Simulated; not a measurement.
# V_N-V_Be (−1) in a 120-atom cell of Be3N2 (P6_3/mmc)

Wanted: the geometry of V_N-V_Be at charge −1 in Be3N2 (P6_3/mmc), and the states that it brings. We take a cell of 120 host atoms with 1 N and 1 Be taken out.

Main program and level: unnamed code; plane-wave PAW DFT, PBEsol and r2SCAN; relaxation and single points of a defect supercell at fixed charge in a uniform background.

## (1) Starting point

The cell holds 118 atoms: 71 Be and 47 N. Cell: a = 9.829 Å, b = 9.829 Å, c = 9.710 Å, α = 90.0°, β = 90.0°, γ = 120.0°. It derives from Be3N2 (space group P6_3/mmc). Nearest the centre at fractional (0.500, 0.583, 0.539): Be100 at 1.82 Å, Be42 at 1.82 Å, Be94 at 2.20 Å, N54 at 2.20 Å, N111 at 2.20 Å, Be6 at 2.20 Å, Be105 at 2.21 Å, N116 at 2.21 Å. The cell carries charge −1.

The host's dielectric constants go in as inputs: (4.54, 4.54, 5.47) for the electrons alone, (11.71, 11.71, 32.82) with the ions, from a response run on this crystal (DFPT, PBEsol) at that run's own cell.

The cell's shortest repeat is 9.7 Å.

## (2) Relaxing the atoms, PBEsol

Random displacements of about 0.05 Å break the site symmetry at the start, so that the relaxation can reach a distorted minimum if there is one. Forces are taken at one point at (¼, ¼, ¼). The cell holds 1 electron more than the neutral one, with a uniform background that keeps it neutral on the whole.

File qm1.relax/input.yaml:

```yaml
crystal:
  lattice:
    - [8.51188336, 4.91433815, 0.0]
    - [-8.51188336, 4.91433815, 0.0]
    - [0.0, 0.0, 9.71005664]
  atoms:
    - { symbol: Be, position: [0.0, 0.33333333, 0.07824696] }
    - { symbol: Be, position: [0.16666667, 0.16666667, 0.07824696] }
    - { symbol: Be, position: [0.33333333, 0.0, 0.07824696] }
    - { symbol: Be, position: [0.0, 0.16666667, 0.57824696] }
    - { symbol: Be, position: [0.16666667, 0.0, 0.57824696] }
    - { symbol: Be, position: [0.33333333, 0.33333333, 0.57824696] }
    - { symbol: Be, position: [0.0, 0.16666667, 0.92175304] }
    - { symbol: Be, position: [0.16666667, 0.0, 0.92175304] }
    - { symbol: Be, position: [0.33333333, 0.33333333, 0.92175304] }
    - { symbol: Be, position: [0.0, 0.33333333, 0.42175304] }
    - { symbol: Be, position: [0.16666667, 0.16666667, 0.42175304] }
    - { symbol: Be, position: [0.33333333, 0.0, 0.42175304] }
    - { symbol: Be, position: [0.0, 0.0, 0.25] }
    - { symbol: Be, position: [0.16666667, 0.33333333, 0.25] }
    - { symbol: Be, position: [0.33333333, 0.16666667, 0.25] }
    - { symbol: Be, position: [0.0, 0.0, 0.75] }
    - { symbol: Be, position: [0.16666667, 0.33333333, 0.75] }
    - { symbol: Be, position: [0.33333333, 0.16666667, 0.75] }
    - { symbol: "N", position: [0.0, 0.0, 0.0] }
    - { symbol: "N", position: [0.16666667, 0.33333333, 0.0] }
    - { symbol: "N", position: [0.33333333, 0.16666667, 0.0] }
    - { symbol: "N", position: [0.0, 0.0, 0.5] }
    - { symbol: "N", position: [0.16666667, 0.33333333, 0.5] }
    - { symbol: "N", position: [0.33333333, 0.16666667, 0.5] }
    - { symbol: "N", position: [0.0, 0.33333333, 0.25] }
    - { symbol: "N", position: [0.16666667, 0.16666667, 0.25] }
    - { symbol: "N", position: [0.33333333, 0.0, 0.25] }
    - { symbol: "N", position: [0.0, 0.16666667, 0.75] }
    - { symbol: "N", position: [0.16666667, 0.0, 0.75] }
    - { symbol: "N", position: [0.33333333, 0.33333333, 0.75] }
    - { symbol: Be, position: [0.0, 0.83333333, 0.07824696] }
    - { symbol: Be, position: [0.16666667, 0.66666667, 0.07824696] }
    - { symbol: Be, position: [0.33333333, 0.5, 0.07824696] }
    - { symbol: Be, position: [0.0, 0.66666667, 0.57824696] }
    - { symbol: Be, position: [0.16666667, 0.5, 0.57824696] }
    - { symbol: Be, position: [0.33333333, 0.83333333, 0.57824696] }
    - { symbol: Be, position: [0.0, 0.66666667, 0.92175304] }
    - { symbol: Be, position: [0.16666667, 0.5, 0.92175304] }
    - { symbol: Be, position: [0.33333333, 0.83333333, 0.92175304] }
    - { symbol: Be, position: [0.0, 0.83333333, 0.42175304] }
    - { symbol: Be, position: [0.16666667, 0.66666667, 0.42175304] }
    - { symbol: Be, position: [0.33333333, 0.5, 0.42175304] }
    - { symbol: Be, position: [0.0, 0.5, 0.25] }
    - { symbol: Be, position: [0.16666667, 0.83333333, 0.25] }
    - { symbol: Be, position: [0.33333333, 0.66666667, 0.25] }
    - { symbol: Be, position: [0.0, 0.5, 0.75] }
    - { symbol: Be, position: [0.16666667, 0.83333333, 0.75] }
    - { symbol: Be, position: [0.33333333, 0.66666667, 0.75] }
    - { symbol: "N", position: [0.0, 0.5, 0.0] }
    - { symbol: "N", position: [0.16666667, 0.83333333, 0.0] }
    - { symbol: "N", position: [0.33333333, 0.66666667, 0.0] }
    - { symbol: "N", position: [0.0, 0.5, 0.5] }
    - { symbol: "N", position: [0.16666667, 0.83333333, 0.5] }
    - { symbol: "N", position: [0.33333333, 0.66666667, 0.5] }
    - { symbol: "N", position: [0.0, 0.83333333, 0.25] }
    - { symbol: "N", position: [0.16666667, 0.66666667, 0.25] }
    - { symbol: "N", position: [0.33333333, 0.5, 0.25] }
    - { symbol: "N", position: [0.0, 0.66666667, 0.75] }
    - { symbol: "N", position: [0.16666667, 0.5, 0.75] }
    - { symbol: "N", position: [0.33333333, 0.83333333, 0.75] }
    - { symbol: Be, position: [0.5, 0.33333333, 0.07824696] }
    - { symbol: Be, position: [0.66666667, 0.16666667, 0.07824696] }
    - { symbol: Be, position: [0.83333333, 0.0, 0.07824696] }
    - { symbol: Be, position: [0.5, 0.16666667, 0.57824696] }
    - { symbol: Be, position: [0.66666667, 0.0, 0.57824696] }
    - { symbol: Be, position: [0.83333333, 0.33333333, 0.57824696] }
    - { symbol: Be, position: [0.5, 0.16666667, 0.92175304] }
    - { symbol: Be, position: [0.66666667, 0.0, 0.92175304] }
    - { symbol: Be, position: [0.83333333, 0.33333333, 0.92175304] }
    - { symbol: Be, position: [0.5, 0.33333333, 0.42175304] }
    - { symbol: Be, position: [0.66666667, 0.16666667, 0.42175304] }
    - { symbol: Be, position: [0.83333333, 0.0, 0.42175304] }
    - { symbol: Be, position: [0.5, 0.0, 0.25] }
    - { symbol: Be, position: [0.66666667, 0.33333333, 0.25] }
    - { symbol: Be, position: [0.83333333, 0.16666667, 0.25] }
    - { symbol: Be, position: [0.5, 0.0, 0.75] }
    - { symbol: Be, position: [0.66666667, 0.33333333, 0.75] }
    - { symbol: Be, position: [0.83333333, 0.16666667, 0.75] }
    - { symbol: "N", position: [0.5, 0.0, 0.0] }
    - { symbol: "N", position: [0.66666667, 0.33333333, 0.0] }
    - { symbol: "N", position: [0.83333333, 0.16666667, 0.0] }
    - { symbol: "N", position: [0.5, 0.0, 0.5] }
    - { symbol: "N", position: [0.66666667, 0.33333333, 0.5] }
    - { symbol: "N", position: [0.83333333, 0.16666667, 0.5] }
    - { symbol: "N", position: [0.5, 0.33333333, 0.25] }
    - { symbol: "N", position: [0.66666667, 0.16666667, 0.25] }
    - { symbol: "N", position: [0.83333333, 0.0, 0.25] }
    - { symbol: "N", position: [0.5, 0.16666667, 0.75] }
    - { symbol: "N", position: [0.66666667, 0.0, 0.75] }
    - { symbol: "N", position: [0.83333333, 0.33333333, 0.75] }
    - { symbol: Be, position: [0.5, 0.83333333, 0.07824696] }
    - { symbol: Be, position: [0.66666667, 0.66666667, 0.07824696] }
    - { symbol: Be, position: [0.83333333, 0.5, 0.07824696] }
    - { symbol: Be, position: [0.66666667, 0.5, 0.57824696] }
    - { symbol: Be, position: [0.83333333, 0.83333333, 0.57824696] }
    - { symbol: Be, position: [0.5, 0.66666667, 0.92175304] }
    - { symbol: Be, position: [0.66666667, 0.5, 0.92175304] }
    - { symbol: Be, position: [0.83333333, 0.83333333, 0.92175304] }
    - { symbol: Be, position: [0.5, 0.83333333, 0.42175304] }
    - { symbol: Be, position: [0.66666667, 0.66666667, 0.42175304] }
    - { symbol: Be, position: [0.83333333, 0.5, 0.42175304] }
    - { symbol: Be, position: [0.5, 0.5, 0.25] }
    - { symbol: Be, position: [0.66666667, 0.83333333, 0.25] }
    - { symbol: Be, position: [0.83333333, 0.66666667, 0.25] }
    - { symbol: Be, position: [0.5, 0.5, 0.75] }
    - { symbol: Be, position: [0.66666667, 0.83333333, 0.75] }
    - { symbol: Be, position: [0.83333333, 0.66666667, 0.75] }
    - { symbol: "N", position: [0.5, 0.5, 0.0] }
    - { symbol: "N", position: [0.66666667, 0.83333333, 0.0] }
    - { symbol: "N", position: [0.83333333, 0.66666667, 0.0] }
    - { symbol: "N", position: [0.66666667, 0.83333333, 0.5] }
    - { symbol: "N", position: [0.83333333, 0.66666667, 0.5] }
    - { symbol: "N", position: [0.5, 0.83333333, 0.25] }
    - { symbol: "N", position: [0.66666667, 0.66666667, 0.25] }
    - { symbol: "N", position: [0.83333333, 0.5, 0.25] }
    - { symbol: "N", position: [0.5, 0.66666667, 0.75] }
    - { symbol: "N", position: [0.66666667, 0.5, 0.75] }
    - { symbol: "N", position: [0.83333333, 0.83333333, 0.75] }
  host:
    repeats: [2, 2, 1]
    atoms:
      - { symbol: Be, position: [0.0, 0.66666667, 0.07824696] }
      - { symbol: Be, position: [0.33333333, 0.33333333, 0.07824696] }
      # ... 28 more atoms of the perfect host
total_charge: -1
basis:
  ecutwfc: 420
  xc_grid: 2
hamiltonian:
  xc: pbesol
kpoints:
  mp_grid: { grid: [1, 1, 1], shift: [0.25, 0.25, 0.25] }
scf:
  occupations: { method: fixed }
  max_iter: 80
output:
  forces: true
  charged_corrections:
    epsilon: [4.54, 4.54, 5.47]
    static_epsilon: [11.71, 11.71, 32.82]
    defect_position: [0.5, 0.583333, 0.539123]
relax:
  f_tol: 0.02
  max_steps: 80
  random_displacement: { amplitude: 0.05, seed: 5615 }
checkpoint:
  write: "../qm1.relax.run"
  compress: false
  write_wavefunctions: true
  write_every: 100000
```

The run is started by

```bash
dft run input.yaml --threads 4 --pin off --max-ram 7536MiB --backend cpu --events-out ev --progress --plain --runs-dir out
```

Numbers of over 12 decimals in the logs are rounded to 6 here.

What it wrote:

```text
[... repeated set-up lines and file paths are left out, and long positions are rounded to six places ...]
Engine: dft, aarch64-unknown-linux-gnu
Pseudopotentials: kind: paw
Pseudopotential: Be, paw, valence charge 2, recommended cutoff 420 eV (normal), Be.paw
Pseudopotential: N, paw, valence charge 5, recommended cutoff 420 eV (normal), N.paw
Functional definition: PBEsol
  exchange = pbesol_x
  correlation = pbesol_c
Crystal: 118 atoms, lattice volume = 812.349 Å³
Basis set: ecut = 420 eV, 15933 PW (Γ), exchange–correlation on 144×144×144 points (8 copies of the dense FFT grid, shifted against one another)
Bands: 307, of which v1, the nominal top of the filled ones, is band 189 counted from 1 (188 counted from 0)
Symmetry: 1 space group operations
k-points: 1
Non-local potential: Be, projectors of the file, l = 0: 2, l = 1: 2, l = 2: 1
Non-local potential: N, projectors of the file, l = 0: 2, l = 1: 2, l = 2: 1
PAW form: soft (Blöchl's): semilocal exchange-correlation on the pseudo side does not see the compensation charge
PAW frozen core: Be, regenerated for the run's functional, and the local potential with it (the file was generated under x = pbe(κ = 0.804, μ = 0.219515), c = pbe(β = 0.066725))
PAW frozen core: N, regenerated for the run's functional, and the local potential with it (the file was generated under x = pbe(κ = 0.804, μ = 0.219515), c = pbe(β = 0.066725))
PAW one-centre angular grid: Be, 110 points (default); XC on 64 Gauss nodes
PAW one-centre angular grid: N, 110 points (default); XC on 64 Gauss nodes
Initial density: superposition of atomic densities (neutral atoms scaled as one to the charged cell's electrons: chi_scale 0, normalization atom), corrected by the library's trained network
Initial wavefunctions: pseudopotential atomic-orbital guess
Functional: x = pbesol(κ = 0.804, μ = 0.123457), c = pbesol(β = 0.046)
SCF iter   1: F=—  HF=-24319.579244 eV  |F-HF|=—  |Δ(HF+E_count)|=         —  Δρ=1.19e-2  dr2=1.27e0  ethr=1.77e-3  ⟨swp⟩=6.0  Hψ=1138  notcnv=0  defer=115
preconditioner: auto → Resta (q_TF=auto, 2.402 Å⁻¹)  ε∞=3.7  [insulator: Δε(μ)=3.272 eV  Ē_g=15.279 eV  n_scr=198 (ndim 8)  ℏωp=25.3 eV  f_vac=0.000  ε∞_Penn≈3.7]
SCF iter   2: F=—  HF=-24319.220137 eV  |F-HF|=—  |Δ(HF+E_count)|=   3.59e-1  Δρ=2.28e-3  dr2=6.22e-2  ethr=3.36e-4  ⟨swp⟩=2.0  Hψ=438  notcnv=0  defer=116
SCF iter   3: F=—  HF=-24319.204740 eV  |F-HF|=—  |Δ(HF+E_count)|=   1.54e-2  Δρ=1.18e-3  dr2=1.35e-2  ethr=1.65e-5  ⟨swp⟩=3.0  Hψ=323  notcnv=0  defer=116
SCF iter   4: F=—  HF=-24319.200638 eV  |F-HF|=—  |Δ(HF+E_count)|=   4.10e-3  Δρ=3.35e-4  dr2=9.23e-4  ethr=3.56e-6  ⟨swp⟩=3.0  Hψ=327  notcnv=0  defer=116
SCF iter   5: F=—  HF=-24319.200396 eV  |F-HF|=—  |Δ(HF+E_count)|=   2.43e-4  Δρ=1.06e-4  dr2=8.15e-5  ethr=2.44e-7  ⟨swp⟩=2.0  Hψ=451  notcnv=0  defer=116
SCF iter   6: F=-24319.200391 eV  HF=-24319.200391 eV  |F-HF|=3.66e-7  |Δ(HF+E_count)|=   4.64e-6  Δρ=2.71e-5  dr2=4.91e-6  ethr=2.65e-9  ⟨swp⟩=5.0  Hψ=862  notcnv=0
SCF 1 converged in 6 iterations: F = -24319.200391 eV  dr2 = 4.91e-6
  greatest PAW one-centre occupation: 0.789 electrons in one spin orbital (limit 2), on the N atom at site 112 (counted from 0), in its partial waves of l = 0
relax step   1: F+E_penalty+E_count = -24319.20039062 eV  Δ(F+E_penalty+E_count) = +0.000e0 eV  max|allowed force component| = 2.214e0 eV/Å  Δτ_max = 0.0000 Å  (6 SCF iters, dr2 threshold 1.00e-5 eV, accepted)
[... the SCF cycles and remarks between the steps are left out from here to the last step ...]
relax step   2: F+E_penalty+E_count = -24321.86884429 eV  Δ(F+E_penalty+E_count) = -2.668e0 eV  max|allowed force component| = 1.217e0 eV/Å  Δτ_max = 0.1015 Å  (5 SCF iters, dr2 threshold 1.00e-4 eV, accepted)
relax step   3: F+E_penalty+E_count = -24323.04297478 eV  Δ(F+E_penalty+E_count) = -1.174e0 eV  max|allowed force component| = 2.462e-1 eV/Å  Δτ_max = 0.2000 Å  (6 SCF iters, dr2 threshold 9.25e-5 eV, accepted)
relax step   4: F+E_penalty+E_count = -24323.10981791 eV  Δ(F+E_penalty+E_count) = -6.684e-2 eV  max|allowed force component| = 1.134e-1 eV/Å  Δτ_max = 0.1463 Å  (6 SCF iters, dr2 threshold 3.79e-6 eV, accepted)
relax step   5: F+E_penalty+E_count = -24323.11877387 eV  Δ(F+E_penalty+E_count) = -8.956e-3 eV  max|allowed force component| = 2.878e-2 eV/Å  Δτ_max = 0.0342 Å  (5 SCF iters, dr2 threshold 8.04e-7 eV, accepted)
SCF iter   1: F=—  HF=-24323.119121 eV  |F-HF|=—  |Δ(HF+E_count)|=         —  Δρ=3.35e-4  dr2=1.11e-3  ethr=3.28e-6  ⟨swp⟩=5.0  Hψ=683  notcnv=0  defer=116
SCF iter   2: F=—  HF=-24323.118852 eV  |F-HF|=—  |Δ(HF+E_count)|=   2.70e-4  Δρ=1.68e-4  dr2=2.57e-4  ethr=2.94e-7  ⟨swp⟩=2.0  Hψ=447  notcnv=0  defer=116
SCF iter   3: F=—  HF=-24323.118780 eV  |F-HF|=—  |Δ(HF+E_count)|=   7.19e-5  Δρ=6.00e-5  dr2=3.16e-5  ethr=6.80e-8  ⟨swp⟩=2.0  Hψ=336  notcnv=0  defer=113
SCF iter   4: F=—  HF=-24323.119356 eV  |F-HF|=—  |Δ(HF+E_count)|=   5.77e-4  Δρ=1.07e-5  dr2=7.71e-7  ethr=8.36e-9  ⟨swp⟩=2.0  Hψ=378  notcnv=0  defer=113
SCF iter   5: F=-24323.119356 eV  HF=-24323.119356 eV  |F-HF|=4.90e-8  |Δ(HF+E_count)|=   1.34e-7  Δρ=3.27e-6  dr2=7.43e-8  ethr=2.65e-11  ⟨swp⟩=4.0  Hψ=847  notcnv=0
SCF 6 converged in 5 iterations: F = -24323.119356 eV  dr2 = 7.43e-8
relax step   6: F+E_penalty+E_count = -24323.11935616 eV  Δ(F+E_penalty+E_count) = -5.823e-4 eV  max|allowed force component| = 1.419e-2 eV/Å  Δτ_max = 0.0075 Å  (5 SCF iters, accepted)
NSCF: frozen V_eff on 1 k-points
the band table was solved once a step of the walk had ended and its energy, with any forces and stress, was formed, with the checks that follow a solve (1571 applications of the Hamiltonian). They found nothing against the state; [...]
SCF converged after 5 iterations
Free energy (F): -24323.119356 eV
Harris-Foulkes:  -24323.119356 eV  (|F-HF|=4.90e-8)
Internal energy: -24323.119356 eV  (E = F + TS)
E sigma→0 (E₀):  -24323.119356 eV
Fermi energy:    8.253988 eV
--- Per-component energies (eV) ---
  E_band       = 602.429534
  E_kinetic    = 7825.402758
  E_local      = -9944.964186  (includes V_loc(G=0)·N_el)
  E_nonlocal   = 2473.186484
  E_hartree    = 3207.536606
  E_xc         = -4262.274889
  E_vxc        = -5144.259413  (∫ρ·V_xc dr)
  E_paw        = -9842.018754  (= ΣΔE_a)
  E_vpaw       = -1022.007560  (= ΣTr[D̂ρ^β])
  E_aug_tail   = 0.004548  (compensation charges beyond the density's cutoff)
  E_ewald      = -13781.989291
  E_core_change = 1.997369  (= ΣΔE_core)
  E_smearing   = -0.000000  (= −TS)
  E_closure    = 0.000000  (closes the sum)
  E_deformation_potential = -18.381777  (in the stress; not in F)
  Σ components = -24323.119356   (vs F -24323.119356, Δ=0.00e0)
--- Forces (eV/Å), atoms counted from 1 ---
  atom   1  Be    -0.00029069     0.00003449    -0.00139451
  atom   2  Be    -0.00085378     0.00036223     0.00053144
  [... 3 atoms left out ...]
  atom   6  Be     0.00189173    -0.01036706     0.00631196
  [... 35 atoms left out ...]
  atom  42  Be    -0.00827123     0.00533820    -0.00610288
  [... 11 atoms left out ...]
  atom  54  N     -0.00425786     0.00006117     0.00284015
  [... 15 atoms left out ...]
  atom  70  Be     0.00876373    -0.00387529    -0.00095727
  [... 23 atoms left out ...]
  atom  94  Be     0.01223250     0.00284705     0.00427660
  [... 4 atoms left out ...]
  atom  99  Be     0.00021905    -0.00126691    -0.00273585
  atom 100  Be    -0.00853295     0.00826380    -0.00753887
  [... 4 atoms left out ...]
  atom 105  Be    -0.00681726     0.00226203     0.00973858
  [... 5 atoms left out ...]
  atom 111  N     -0.00154648     0.00400904     0.00322141
  [... 4 atoms left out ...]
  atom 116  N      0.00074754    -0.00078424    -0.00135006
  [... 2 atoms left out ...]
  max |Σ_I F_I| component: 5.05e-5 eV/Å
--- Charged-cell corrections in eV (Makov–Payne, q = -1.000 e, ε = [11.710, 11.710, 32.820]) ---
  F (periodic)     = -24323.119356  (uncorrected; the corrections below are reported, never added to it)
  E_corr1          = +0.124288  (monopole, q²α_M/2ε̄L, of the cell on which ε is isotropic)
  F Makov-Payne    = -24322.995068  (F + E_corr1; no measured alignment; for a localised charge, not one spread in a band: unchecked)
  no potential alignment in this run, which stands beside a crystal: run the host's input off dft write-host-input, and read the two finished runs by dft place-levels (neither reads a slab, a wire or a sheet, whose cell leaves a vacuum)
--- Band table (eV) ---
  k-point 0: bands = ["-8.4120", "-8.1640", "-8.1122", "-8.0029", [... 299 left out ...] "19.2220", "19.2598", "19.2975", "19.3088"]
--- Relaxed structure (6 steps of the walk, 6 accepted, 0 SCFs on fresh bases) ---
  F+E_penalty+E_count = -24323.11935616 eV   max|allowed force component| = 1.419e-2 eV/Å
  atoms:
    - { symbol: Be, position: [0.004110, 0.336371, 0.076394] }
    - { symbol: Be, position: [0.168696, 0.169652, 0.076172] }
    [... 3 atoms left out ...]
    - { symbol: Be, position: [0.325019, 0.323824, 0.577584] }
    [... 35 atoms left out ...]
    - { symbol: Be, position: [0.326211, 0.509190, 0.426076] }
    [... 11 atoms left out ...]
    - { symbol: N, position: [0.321648, 0.664890, 0.500102] }
    [... 15 atoms left out ...]
    - { symbol: Be, position: [0.500015, 0.325967, 0.423109] }
    [... 23 atoms left out ...]
    - { symbol: Be, position: [0.674968, 0.498571, 0.577612] }
    [... 4 atoms left out ...]
    - { symbol: Be, position: [0.500139, 0.812718, 0.431520] }
    - { symbol: Be, position: [0.673994, 0.682915, 0.426192] }
    [... 4 atoms left out ...]
    - { symbol: Be, position: [0.500109, 0.507232, 0.736776] }
    [... 5 atoms left out ...]
    - { symbol: N, position: [0.678866, 0.843696, 0.499839] }
    [... 4 atoms left out ...]
    - { symbol: N, position: [0.500100, 0.665864, 0.759556] }
    [... 2 atoms left out ...]
```

Wall time 72 s (4 threads of Arm Neoverse V1, shared host); peak memory 1.7 GiB; 4.6 min of CPU time.

The steps of the relaxation:

| step | energy less that of the first step (eV) | largest force component (eV/Å) |
| --- | --- | --- |
| 1 | 0.0000 | 2.2140 |
| 2 | -2.6685 | 1.2167 |
| 3 | -3.8426 | 0.2462 |
| 4 | -3.9094 | 0.1134 |
| 5 | -3.9184 | 0.0288 |
| 6 | -3.9190 | 0.0142 |

The atoms that moved most (Å, from the sites as typed, ahead of the random displacement):

| atom | dx | dy | dz | length |
| --- | --- | --- | --- | --- |
| Be48 | 0.084 | 0.044 | -0.256 | 0.273 |
| Be106 | 0.004 | -0.095 | -0.255 | 0.272 |
| Be99 | 0.176 | -0.102 | 0.096 | 0.225 |
| Be73 | 0.025 | -0.015 | 0.214 | 0.215 |
| Be102 | 0.005 | -0.003 | 0.149 | 0.149 |
| Be42 | -0.139 | 0.009 | 0.043 | 0.146 |
| Be105 | -0.061 | 0.035 | -0.127 | 0.145 |
| Be100 | -0.076 | 0.115 | 0.044 | 0.145 |

The largest force component ends at 0.0142 eV/Å, within the tolerance of 0.02 eV/Å. The energy fell by 3.92 eV, counted from the randomly displaced start.

Neighbours of the ideal centre at the end:

| atom | distance (Å) |
| --- | --- |
| Be42 | 1.846 |
| Be100 | 1.847 |
| Be105 | 2.060 |
| Be6 | 2.284 |
| Be94 | 2.286 |
| N116 | 2.289 |
| N54 | 2.294 |
| N111 | 2.299 |

(Part 1 of 2 ends here.)

[Logs are printed without paths, hosts, clocks, repeated set-up lines and the standing remarks that a program may print on its own settings, such as how far it seeks lower states.]

[Hosts, paths, dates, database ids (printed as entryN), source tags and the programs' standing remarks are cut or masked in the printed files.]

[A defect's name tells the site on which it was built; relaxed atoms can leave that site.]

[For some hosts the program warned that the k-mesh of the response run may be too coarse for force constants and the static dielectric constant; such warnings are not shown here.]
